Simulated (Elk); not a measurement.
## FePt3 (Isoferroplatinum): a ladder in the k mesh

One start of FePt3 (Isoferroplatinum) is run at each rung of the k mesh.

Program: Elk 11.2.3 (patched build). Level of theory: PBE; all-electron APW+lo, Dirac cores, scalar-relativistic bands. Results are calculated unless marked as measured.

### Step 1. Set-up

The structure is cubic, space group Pm-3m (No. 221). The conventional cell has a = 3.864 Å, b = 3.864 Å, c = 3.864 Å, α = 90.00°, β = 90.00°, γ = 90.00°. Fe has 12 Pt at 2.73 Å nearest. Nearest to Pt lie 4 Fe at 2.73 Å and 8 Pt at 2.73 Å. Farther neighbours are not listed.

Coordinates:

```cif
data_structure
_symmetry_space_group_name_H-M 'Pm-3m'
_symmetry_Int_Tables_number 221
_cell_length_a 3.8640
_cell_length_b 3.8640
_cell_length_c 3.8640
_cell_angle_alpha 90.000
_cell_angle_beta 90.000
_cell_angle_gamma 90.000
_cell_volume 57.69
loop_
_atom_site_label
_atom_site_type_symbol
_atom_site_symmetry_multiplicity
_atom_site_Wyckoff_symbol
_atom_site_fract_x
_atom_site_fract_y
_atom_site_fract_z
_atom_site_occupancy
Fe1 Fe 1 a 0.00000 0.00000 0.00000 1
Pt1 Pt 3 c 0.00000 0.50000 0.50000 1
```

### Step 2. Rung 1 (mesh 2×2×2), start ferro +

The ladder starts at a coarse mesh; cost grows with the number of points.

Moments are seeded by fields in the spheres (the last three columns under atoms), set against the wanted direction and reduced each loop.

Input file elk.in:

```
tasks
  0

xctype
  20

rgkmax
  7.0

nempty
  12

swidth
  0.002

reducebf
  0.5

epsengy
  1e-05

maxscl
  100

lmaxi
  2

spinpol
  .true.

sppath
  './'

avec
  7.30190174555 0.00000000000 0.00000000000
  0.00000000000 7.30190174555 0.00000000000
  0.00000000000 0.00000000000 7.30190174555

atoms
  2
  'Fe.in'
  1
  0.0000000000 0.0000000000 0.0000000000   0.000000 0.000000 -0.140000
  'Pt.in'
  3
  0.0000000000 0.5000000000 0.5000000000   0.000000 0.000000 0.000000
  0.5000000000 0.0000000000 0.5000000000   0.000000 0.000000 0.000000
  0.5000000000 0.5000000000 0.0000000000   0.000000 0.000000 0.000000

ngridk
  2 2 2
```

Started as:

```console
$ OMP_NUM_THREADS=4 elk
```

Numbers of over 12 decimals in the logs are rounded to 6 here.

What it wrote:

```text
Warning(gndstate): core states of species 2 leak from the muffin-tin :   0.5601795728E-03

--- INFO.OUT ---
┌─────────────────────────┐
│ Elk code version 11.2.3 │
└─────────────────────────┘

All units are atomic (Hartree, Bohr, etc.)

┌─────────────────────────────────────────────────┐
│ Ground-state run starting from atomic densities │
└─────────────────────────────────────────────────┘

Lattice vectors :
   7.301901746       0.000000000       0.000000000
   0.000000000       7.301901746       0.000000000
   0.000000000       0.000000000       7.301901746

Species : 1 (Fe)
 parameters loaded from : Fe.in
 name : iron
 nuclear charge    :   -26.00000000
 electronic charge :    26.00000000
 atomic mass :    101799.2075
 muffin-tin radius :    2.400000000
 number of radial points in muffin-tin :    993
 inner part over the whole radius :   0.9896234358E-02
 number on inner part of muffin-tin    :    700
 approximate nuclear radius :   0.7160107270E-04
 number of mesh points to nuclear radius :    332
 atomic positions (lattice), magnetic fields (Cartesian) :
  1 :   0.00000000  0.00000000  0.00000000    0.00000000  0.00000000 -0.14000000

Species : 2 (Pt)
 parameters loaded from : Pt.in
 name : platinum
 nuclear charge    :   -78.00000000
 electronic charge :    78.00000000
 atomic mass :    355605.4401
 muffin-tin radius :    2.556612120
 number of radial points in muffin-tin :   1393
 inner part over the whole radius :   0.9970108560E-02
 number on inner part of muffin-tin    :    998
 approximate nuclear radius :   0.1029052813E-03
 number of mesh points to nuclear radius :    526
 atomic positions (lattice), magnetic fields (Cartesian) :
  1 :   0.00000000  0.50000000  0.50000000    0.00000000  0.00000000  0.00000000
  2 :   0.50000000  0.00000000  0.50000000    0.00000000  0.00000000  0.00000000
  3 :   0.50000000  0.50000000  0.00000000    0.00000000  0.00000000  0.00000000

Total number of atoms per unit cell :    4
Total muffin-tin volume :    267.8986309
 ratio of muffin-tin to unit cell volume :   0.6881174001

Spin treatment :
 spin-polarised
 global magnetic field (Cartesian) :    0.000000000       0.000000000       0.000000000
 collinear magnetisation in z-direction

Number of Bravais lattice symmetries :   48
Number of crystal symmetries         :   48
Crystal has inversion symmetry
Real symmetric eigensolver will be used

k-point grid :      2     2     2
k-point offset :    0.000000000       0.000000000       0.000000000
k-point set is reduced with full crystal symmetry group
Total number of k-points :        4

Muffin-tin radius times maximum |G+k| :    7.000000000
 using average radius
Maximum |G+k| for APW functions       :    2.780581431
Maximum (1/2)|G+k|²                   :    3.865816549
Maximum |G| for potential and density :    12.00000000
Constant for pseudocharge density :    8
 order of it for each species :   15  15
 order of it for pair densities of each species (exact exchange by exxq0 0: 15) :    8  10
Radial integration step length :    1

G-vector grid sizes :     28    28    28
Number of G-vectors :    11363

Maximum angular momentum used for
 APW functions            :    8
 outer part of muffin-tin :    6
 inner part of muffin-tin :    2

Number of empty states         :     48
Total number of valence states :    204
Total number of core states    :    154

Third-order local-orbitals added for an l without core states : T
Total number of local-orbitals :    137

Exchange-correlation functional :     20     0     0
 Perdew-Burke-Ernzerhof, Phys. Rev. Lett. 77, 3865 (1996)
 gradient requirement :    1
 generalised gradient approximation (GGA)

Smearing type :    3
 Fermi-Dirac
Smearing width :   0.2000000000E-02
Effective electronic temperature (K) :    631.5500496

Mixing type :    3
 Broyden mixing, J. Phys. A: Math. Gen. 17, L317 (1984)

Kohn-Sham potential initialised from atomic data

┌──────────────────────────────┐
│ Self-consistent loop started │
└──────────────────────────────┘

┌─────────────────┐
│ Loop number : 1 │
└─────────────────┘

Energies :
 Fermi                       :     0.225119
 sum of occupied eigenvalues :     -34753.836069057
 electron kinetic            :      64593.270824863
 core electron kinetic       :      62007.530165016
 Coulomb                     :     -120077.90877054
 Coulomb potential           :     -97936.381708960
 nuclear-nuclear             :     -5618.8687263525
 electron-nuclear            :     -131129.70484485
 Hartree                     :      16670.664800666
 Madelung                    :     -71109.717916060
 xc potential                :     -1410.6560121422
 xc effective B-field        :    -0.36564653029896E-01
 external B-field            :      0.000000
 exchange                    :     -1111.2805386393
 correlation                 :     -15.638612263409
 electron entropic           :    -0.72827255759670E-03
 total energy                :     -56611.557824852
 (external B-field energy excluded from total)

Density of states at Fermi energy :    46.74756042
 (states/Hartree/unit cell)

Estimated indirect band gap :   0.9586049261E-02
 from k-point 3 to k-point 2
Estimated direct band gap   :   0.1962607927E-01
 at k-point 2

Charges :
 core                        :    154.0000000
 valence                     :    106.0000000
 interstitial                :    5.276836137
 muffin-tins (core leakage)
  species : 1 (Fe)
   atom 1                    :    27.22175840     ( -0.2258119682E-06)
  species : 2 (Pt)
   atom 1                    :    75.83380182     (  0.6302717682E-03)
   atom 2                    :    75.83380182     (  0.6302717682E-03)
   atom 3                    :    75.83380182     (  0.6302717682E-03)
 total in muffin-tins        :    254.7231639
 total calculated charge     :    259.9966273
 total charge                :    260.0000000
 error                       :   0.3372707169E-02

Moments :
 interstitial                :  -0.3639404208E-01
 muffin-tins
  species : 1 (Fe)
   atom 1                    :    1.239036904
  species : 2 (Pt)
   atom 1                    :   0.1695699336
   atom 2                    :   0.1695699336
   atom 3                    :   0.1695699336
 total in muffin-tins        :    1.747746704
 total moment                :    1.711352662

[... earlier loops left out ...]

┌──────────────────┐
│ Loop number : 27 │
└──────────────────┘

Energies :
 Fermi                       :     0.397081
 sum of occupied eigenvalues :     -34728.091518883
 electron kinetic            :      64619.752470336
 core electron kinetic       :      62008.326879675
 Coulomb                     :     -120104.78455809
 Coulomb potential           :     -97872.343715484
 nuclear-nuclear             :     -5618.8687263525
 electron-nuclear            :     -131250.54024637
 Hartree                     :      16764.624414627
 Madelung                    :     -71168.612700352
 xc potential                :     -1475.3345930604
 xc effective B-field        :    -0.165681
 external B-field            :      0.000000
 exchange                    :     -1112.2815647565
 correlation                 :     -15.632540560600
 electron entropic           :    -0.20209603747315E-02
 total energy                :     -56612.948214036
 (external B-field energy excluded from total)

Density of states at Fermi energy :    163.7268424
 (states/Hartree/unit cell)

Estimated indirect band gap :   0.8965108286E-02
 from k-point 3 to k-point 1
Estimated direct band gap   :   0.9002275477E-02
 at k-point 1

Charges :
 core                        :    154.0000000
 valence                     :    106.0000000
 interstitial                :    4.744972876
 muffin-tins (core leakage)
  species : 1 (Fe)
   atom 1                    :    24.92748256     ( -0.2258118208E-06)
  species : 2 (Pt)
   atom 1                    :    76.77584819     (  0.5601795728E-03)
   atom 2                    :    76.77584819     (  0.5601795728E-03)
   atom 3                    :    76.77584819     (  0.5601795728E-03)
 total in muffin-tins        :    255.2550271
 total calculated charge     :    259.9974455
 total charge                :    260.0000000
 error                       :   0.2554494334E-02

Moments :
 interstitial                :  -0.2626001758E-01
 muffin-tins
  species : 1 (Fe)
   atom 1                    :    2.857698356
  species : 2 (Pt)
   atom 1                    :   0.1320464966
   atom 2                    :   0.1320464966
   atom 3                    :   0.1320464966
 total in muffin-tins        :    3.253837846
 total moment                :    3.227577829

┌──────────────────────────────┐
│ Self-consistent loop stopped │
└──────────────────────────────┘

Warning : core states of species 2 leak from the muffin-tin :   0.5601795728E-03

Wrote STATE.OUT
```

The job ended after 41 s (4 threads of Arm Neoverse V2, shared host; peak memory 0.57 GiB).

Spin moment in the muffin-tin sphere by atom:

```
atom  spin moment in the muffin-tin sphere (μB)
 Fe1                                       2.86
 Pt2                                       0.13
 Pt3                                       0.13
 Pt4                                       0.13
```

Numbers from this step:

| Quantity | Value |
| --- | --- |
| magnetization | 3.228 μB |
| final state | ferromagnetic |

After 27 cycles the largest moment stands at 2.86 μB.

### Step 3. Rung 2 (mesh 4×4×4), start ferro +

Changes to elk.in since step 2:

```diff
@@ -50,2 +50,2 @@
 ngridk
-  2 2 2
+  4 4 4
```

Started as:

```console
$ OMP_NUM_THREADS=4 elk
```

What it wrote:

```text
Warning(gndstate): core states of species 2 leak from the muffin-tin :   0.5647997917E-03

--- INFO.OUT ---
┌─────────────────────────┐
│ Elk code version 11.2.3 │
└─────────────────────────┘

All units are atomic (Hartree, Bohr, etc.)

┌─────────────────────────────────────────────────┐
│ Ground-state run starting from atomic densities │
└─────────────────────────────────────────────────┘

Lattice vectors :
   7.301901746       0.000000000       0.000000000
   0.000000000       7.301901746       0.000000000
   0.000000000       0.000000000       7.301901746

Species : 1 (Fe)
 muffin-tin radius :    2.400000000
 atomic positions (lattice), magnetic fields (Cartesian) :
  1 :   0.00000000  0.00000000  0.00000000    0.00000000  0.00000000 -0.14000000

Species : 2 (Pt)
 muffin-tin radius :    2.556612120
 atomic positions (lattice), magnetic fields (Cartesian) :
  1 :   0.00000000  0.50000000  0.50000000    0.00000000  0.00000000  0.00000000
  2 :   0.50000000  0.00000000  0.50000000    0.00000000  0.00000000  0.00000000
  3 :   0.50000000  0.50000000  0.00000000    0.00000000  0.00000000  0.00000000

Total number of atoms per unit cell :    4
Total muffin-tin volume :    267.8986309
 ratio of muffin-tin to unit cell volume :   0.6881174001

Spin treatment :
 spin-polarised
 global magnetic field (Cartesian) :    0.000000000       0.000000000       0.000000000
 collinear magnetisation in z-direction

Number of Bravais lattice symmetries :   48
Number of crystal symmetries         :   48
Crystal has inversion symmetry
Real symmetric eigensolver will be used

k-point grid :      4     4     4
k-point offset :    0.000000000       0.000000000       0.000000000
k-point set is reduced with full crystal symmetry group
[...]
nuclear-nuclear             :     -5618.8687263525
 electron-nuclear            :     -131252.75843675
 Hartree                     :      16766.671659755
 Madelung                    :     -71169.406676620
 xc potential                :     -1475.3537083661
 xc effective B-field        :    -0.223972
 external B-field            :      0.000000
 exchange                    :     -1112.3413109441
 correlation                 :     -15.628670867251
 electron entropic           :    -0.12963722677465E-02
 total energy                :     -56612.958154351
 (external B-field energy excluded from total)

Density of states at Fermi energy :    99.46792973
 (states/Hartree/unit cell)

Estimated indirect band gap :   0.7098846748E-03
 from k-point 8 to k-point 10
Estimated direct band gap   :   0.5730869009E-02
 at k-point 6

Charges :
 core                        :    154.0000000
 valence                     :    106.0000000
 interstitial                :    4.704176134
 muffin-tins (core leakage)
  species : 1 (Fe)
   atom 1                    :    24.87053939     ( -0.2258118634E-06)
  species : 2 (Pt)
   atom 1                    :    76.80842816     (  0.5647997917E-03)
   atom 2                    :    76.80842816     (  0.5647997917E-03)
   atom 3                    :    76.80842816     (  0.5647997917E-03)
 total in muffin-tins        :    255.2958239
 total calculated charge     :    259.9964770
 total charge                :    260.0000000
 error                       :   0.3522970469E-02

Moments :
 interstitial                :  -0.1215680827E-01
 muffin-tins
  species : 1 (Fe)
   atom 1                    :    3.334649130
  species : 2 (Pt)
   atom 1                    :   0.3575165256
   atom 2                    :   0.3575165256
   atom 3                    :   0.3575165256
 total in muffin-tins        :    4.407198707
 total moment                :    4.395041899

┌──────────────────────────────┐
│ Self-consistent loop stopped │
└──────────────────────────────┘

Warning : core states of species 2 leak from the muffin-tin :   0.5647997917E-03

Wrote STATE.OUT
```

Wall time 1.8 min (4 threads); peak memory 0.58 GiB.

Spin moment in the muffin-tin sphere by atom:

```
atom  spin moment in the muffin-tin sphere (μB)
 Fe1                                       3.33
 Pt2                                       0.36
 Pt3                                       0.36
 Pt4                                       0.36
```

Read from the output:

```yaml
magnetization: 4.395 μB
final_state: ferromagnetic
```

The largest moment moves by +0.48 μB from rung 1, at 2.4 times its CPU time.

[end of part 1 of 2]

[Logs and program files are shortened in this print: banners, set-up blocks, solver, clock and traceback lines can be left out without a mark of their own.]

[Logs are printed without paths, hosts, clocks, repeated set-up lines and the standing remarks that a program may print on its own settings, such as how far it seeks lower states.]

[Hosts, paths, dates, database ids (printed as entryN), source tags and the programs' standing remarks are cut or masked in the printed files.]

[Where a cell is said to come from a database of computed structures, the database is the Materials Project.]
